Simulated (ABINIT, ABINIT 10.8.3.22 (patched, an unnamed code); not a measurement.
# Quasiparticle gap of LiF (P6_3mc) in ABINIT

Aim: the G0W0 gap of LiF (P6_3mc) on LDA, step by step.

Main program and level: ABINIT 10.8.3.22 (patched build); LDA and many-body steps on it, plane waves.

**1. Set-up**

The structure is hexagonal, space group P6_3mc (No. 186). The conventional cell has a = 3.061 Å, b = 3.061 Å, c = 4.807 Å, α = 90.00°, β = 90.00°, γ = 120.00°. Li has 4 F at 1.85 to 1.86 Å nearest. Nearest to F lie 4 Li at 1.85 to 1.86 Å. Farther neighbours and most contacts between anions are not listed.

The cell and positions are those that the Materials Project relaxed with its own functionals (PBE, PBE+U or r2SCAN), kept fixed. This is not the form that LiF usually takes at ambient conditions.

**2. Ground state**

This step: ABINIT 10.8.3.22 (patched build); DFT, LDA, plane waves, norm-conserving pseudopotentials.

The ground-state density comes first.

File run.abi:

```
acell 3*1.0 Angstrom
rprim 
  3.060939817494 -0.000000000024 0.000000000000
  -1.530469908727 2.650851641417 0.000000000000
  0.000000000000 0.000000000000 4.807324570000
ntypat 2
znucl 3 9
natom 4
typat 1 1 2 2
xred 
  0.333333333333 0.666666666667 0.381154260000
  0.666666666667 0.333333333333 0.881154260000
  0.333333333333 0.666666666667 0.993843740000
  0.666666666667 0.333333333333 0.493843740000
pp_dirpath "pseudos"
pseudos "Li.upf, F.upf"
ecut 36
ngkpt 6 6 4
nshiftk 1
shiftk 0 0 0
kptopt 1
chksymbreak 0
nband 16
occopt 1
tolvrs 1e-10
nstep 60
prtwf 0
optforces 0
optstress 0
indata_prefix "in"
outdata_prefix "out"
tmpdata_prefix "tmp"
```

On the command line:

```
$ abinit run.abi > log
```

Numbers of over 12 decimals in the logs are rounded to 6 here.

The log of the run:

```text
.Version 10.8.3.22 of ABINIT. v10.8.2 released Aug 2026.

 Symmetries : space group P6_3 m c (#186); Bravais hP (primitive hexag.)
================================================================================
 Values of the parameters that define the memory need of the present run
     intxc =       0    ionmov =       0      iscf =       7    lmnmax =       5
     lnmax =       5     mgfft =      50  mpssoang =       3    mqgrid =    3001
     natom =       4  nloc_mem =       1    nspden =       1   nspinor =       1
    nsppol =       1      nsym =      12    n1xccc =    2501    ntypat =       2
    occopt =       1   xclevel =       1
-    mband =          16        mffmem =           1         mkmem =          21
       mpw =        2730          nfft =       51200          nkpt =          21
================================================================================
  Rough estimation (10% accuracy) of disk space for files :
================================================================================

--------------------------------------------------------------------------------
------------- Echo of variables that govern the present computation ------------
--------------------------------------------------------------------------------
 -outvars: echo values of preprocessed input variables --------
            acell      1.8897261259E+00  1.8897261259E+00  1.8897261259E+00 Bohr

      chksymbreak           0
             ecut      3.60000000E+01 Hartree
-          fftalg         112

              ixc       -1012
              kpt      0.00000000E+00  0.00000000E+00  0.00000000E+00
                       1.66666667E-01  0.00000000E+00  0.00000000E+00
                       3.33333333E-01  0.00000000E+00  0.00000000E+00
                       5.00000000E-01  0.00000000E+00  0.00000000E+00
                       1.66666667E-01  1.66666667E-01  0.00000000E+00
                       3.33333333E-01  1.66666667E-01  0.00000000E+00
                       3.33333333E-01  3.33333333E-01  0.00000000E+00
                       0.00000000E+00  0.00000000E+00  2.50000000E-01
                       1.66666667E-01  0.00000000E+00  2.50000000E-01
   [... 10 further rows ...]
                       3.33333333E-01  1.66666667E-01  5.00000000E-01
                       3.33333333E-01  3.33333333E-01  5.00000000E-01
         kptrlatt        6    0    0      0    6    0      0    0    4
          kptrlen      3.47060277E+01
P           mkmem          21
            natom           4
            nband          16
            ngfft          32      32      50
             nkpt          21
            nstep          60
             nsym          12
           ntypat           2
              occ      2.000000  2.000000  2.000000  2.000000  2.000000  2.000000
                       2.000000  2.000000  2.000000  2.000000  0.000000  0.000000
                       0.000000  0.000000  0.000000  0.000000
        optforces           0
        optstress           0
            prtwf           0
            rprim      3.0609398175E+00 -2.4000000000E-11  0.0000000000E+00
[...]
spgroup         186

           tolvrs      1.00000000E-10

             xred      3.3333333333E-01  6.6666666667E-01  3.8115426000E-01
[...]
znucl        3.00000    9.00000

================================================================================

 chkinp: Checking input parameters for consistency.

================================================================================
== DATASET  1 ==================================================================
-   mpi_nproc: 1, omp_nthreads: -1 (-1 if OMP is not activated)

--- !DatasetInfo
iteration_state: {dtset: 1, }
dimensions: {natom: 4, nkpt: 21, mband: 16, nsppol: 1, nspinor: 1, nspden: 1, mpw: 2730, }
cutoff_energies: {ecut:  36.0, pawecutdg:  -1.0, }
electrons: {nelect:   2.00000000E+01, charge:   0.00000000E+00, occopt:   1.00000000E+00, tsmear:   1.00000000E-02, }

 Real(R)+Recip(G) space primitive vectors, cartesian coordinates (Bohr,Bohr^-1):
 R(1)=  5.7843379  0.0000000  0.0000000  G(1)=  0.1728806  0.0998127  0.0000000
 R(2)= -2.8921690  5.0093836  0.0000000  G(2)=  0.0000000  0.1996254  0.0000000
 R(3)=  0.0000000  0.0000000  9.0845268  G(3)=  0.0000000  0.0000000  0.1100773
 Unit cell volume ucvol=  2.6323296E+02 bohr^3
 Angles (23,13,12)=  9.00000000E+01  9.00000000E+01  1.20000000E+02 degrees

 getcut: wavevector=  0.0000  0.0000  0.0000  ngfft=  32  32  50
         ecut(hartree)=     36.000   => boxcut(ratio)=   2.03775

--- Pseudopotential description ------------------------------------------------
- Li Generated using ONCVPSP code by D. R. Hamann
-  3.00000   3.00000  180309                  znucl, zion, pspdat
12 -1012 1 -1 1944                            pspcod,pspxc,lmax,lloc,mmax
     nproj     2     2     0
  pspatm : epsatm=    2.61415252
         --- l  ekb(1:nproj) -->
[...]
pspatm: atomic psp has been read  and splines computed

- F Generated using ONCVPSP code by D. R. Hamann
-  9.00000   7.00000  201202                  znucl, zion, pspdat
12 -1012 2 -1 824                             pspcod,pspxc,lmax,lloc,mmax
     nproj     2     2     1
  pspatm : epsatm=    4.94580260
         --- l  ekb(1:nproj) -->
[...]
2   -2.364936
 pspatm: atomic psp has been read  and splines computed

   3.02398205E+02                                ecore*ucvol(ha*bohr**3)
--------------------------------------------------------------------------------

_setup2: Arith. and geom. avg. npw (full set) are    2714.979    2714.968

================================================================================

--- !BeginCycle
iteration_state: {dtset: 1, }
solver: {iscf: 7, nstep: 60, nline: 4, wfoptalg: 0, }
tolerances: {tolvrs: 1.00E-10, }

     iter   Etot(hartree)      deltaE(h)  residm     vres2
 ETOT  1  -63.533237092190    -6.353E+01 8.383E-02 2.016E+02
 ETOT  2  -63.555154713673    -2.192E-02 7.345E-03 2.059E+02
 ETOT  3  -63.653691612651    -9.854E-02 3.367E-03 2.132E+00
 ETOT  4  -63.654606192579    -9.146E-04 4.671E-04 2.861E-03
 ETOT  5  -63.654606665932    -4.734E-07 3.372E-04 3.615E-04
 ETOT  6  -63.654606750669    -8.474E-08 5.229E-04 3.611E-06
 ETOT  7  -63.654606751186    -5.174E-10 1.309E-04 3.403E-07
 ETOT  8  -63.654606751295    -1.086E-10 5.393E-05 2.546E-09
 ETOT  9  -63.654606751297    -1.769E-12 1.241E-05 7.410E-11

 At SCF step    9       vres2   =  7.41E-11 < tolvrs=  1.00E-10 =>converged.

--- !ResultsGS
iteration_state: {dtset: 1, }
comment   : Summary of ground state results
lattice_vectors:
- [  5.7843379,  -0.0000000,   0.0000000, ]
- [ -2.8921690,   5.0093836,   0.0000000, ]
- [  0.0000000,   0.0000000,   9.0845268, ]
lattice_lengths: [   5.78434,    5.78434,    9.08453, ]
lattice_angles: [ 90.000,  90.000, 120.000, ] # degrees, (23, 13, 12)
lattice_volume:   2.6323296E+02
convergence: {deltae: -1.769E-12, res2:  7.410E-11, residm:  1.241E-05, diffor:  0.000E+00, }
etotal    :  -6.36546068E+01
entropy   :   0.00000000E+00
fermie    :  -1.01102758E-01
cartesian_stress_tensor: null
pressure_GPa: null
xred      :
- [  3.3333E-01,   6.6667E-01,   3.8115E-01, Li]
- [  6.6667E-01,   3.3333E-01,   8.8115E-01, Li]
- [  3.3333E-01,   6.6667E-01,   9.9384E-01,  F]
- [  6.6667E-01,   3.3333E-01,   4.9384E-01,  F]
cartesian_forces: null
force_length_stats: {min: null, max: null, mean: null, }

 Integrated electronic density in atomic spheres:
 ------------------------------------------------
 Atom  Sphere_radius  Integrated_density
[...]
4        2.00000          7.06302034
================================================================================

 ----iterations are completed or convergence reached----

 Mean square residual over all n,k,spin=   12.809E-08; max=  12.410E-06
 reduced coordinates (array xred) for    4 atoms
       0.333333333333      0.666666666667      0.381154260000
       0.666666666667      0.333333333333      0.881154260000
       0.333333333333      0.666666666667      0.993843740000
       0.666666666667      0.333333333333      0.493843740000
 rms dE/dt=  0.0000E+00; max dE/dt=  0.0000E+00; dE/dt below (all hartree)
    1       0.000000000000      0.000000000000      0.000000000000
    2       0.000000000000      0.000000000000      0.000000000000
    3       0.000000000000      0.000000000000      0.000000000000
    4       0.000000000000      0.000000000000      0.000000000000

 cartesian coordinates (angstrom) at end:
    1      1.333e-11     1.767234     1.832332
    2      1.530470     0.883617     4.235995
    3      1.333e-11     1.767234     4.777729
    4      1.530470     0.883617     2.374067
 length scales=  1.889726125908  1.889726125908  1.889726125908 bohr
              =  1.000000000000  1.000000000000  1.000000000000 angstroms
 prteigrs : about to open file out_EIG
 Fermi (or HOMO) energy (hartree) =  -0.10110   Average Vxc (hartree)=  -0.35315
 Eigenvalues (hartree) for nkpt=  21  k points:
 kpt#   1, nband= 16, wtk=  0.00694, kpt=  0.0000  0.0000  0.0000 (reduced coord)
  -1.54113   -1.53923   -0.79874   -0.78975   -0.18464   -0.11891   -0.11891   -0.10671
  -0.10671   -0.10110    0.17925    0.33405    0.45524    0.57215    0.57215    0.61217
 prteigrs : prtvol=0 or 1, do not print more k-points.

--- !EnergyTerms
iteration_state     : {dtset: 1, }
comment             : Components of total free energy in Hartree
kinetic             :  4.27873615363273E+01
hartree             :  1.92892086899816E+01
xc                  : -1.41115524779428E+01
Ewald energy        : -3.70533766713863E+01
psp_core            :  1.14878550845664E+00
local_psp           : -6.12394710923632E+01
non_local_psp       : -1.44755622443698E+01
total_energy        : -6.36546067512965E+01
total_energy_eV     : -1.73213009064556E+03
band_energy         : -1.09640228488399E+01

== END DATASET(S) ==============================================================
================================================================================

 -outvars: echo values of variables after computation  --------
           etotal     -6.3654606751E+01
            nband          16
             nkpt          21
          spgroup         186
 [... the other variables as echoed above ...]

 Calculation completed.
```

It took 21 s on 1 MPI rank of Arm Neoverse V1, shared host; peak memory 0.07 GiB.

This step gave:

| Quantity | Value |
| --- | --- |
| total energy | -1732.1301 eV |
| gap | 7.629 eV |
| k of the valence top | 0, 0, 0 |
| k of the conduction bottom | 0, 0, 0 |
| least direct gap | 7.629 eV |

The gap is direct, at Γ.

(Continued in part 2 of 3.)

[Paths, hosts, dates, memory and timing lines, banners, echoed tables and standing remarks are left out of the program output.]

[Logs are printed without paths, hosts, clocks, repeated set-up lines and the standing remarks that a program may print on its own settings, such as how far it seeks lower states.]

[Runs of the session that timed out or met a known fault of the program may be left out.]

[Hosts, paths, dates, database ids (printed as entryN), source tags and the programs' standing remarks are cut or masked in the printed files.]

[G0W0 gaps are taken among the corrected bands and points alone; a level outside them can change the order at an edge.]

[Where the unnamed code stands beside ABINIT at settings called matched, ABINIT's density can come from a denser mesh and the files from another edition; pairs whose starting gaps differed by over 0.03 eV were left out, so agreement reads better than it is.]
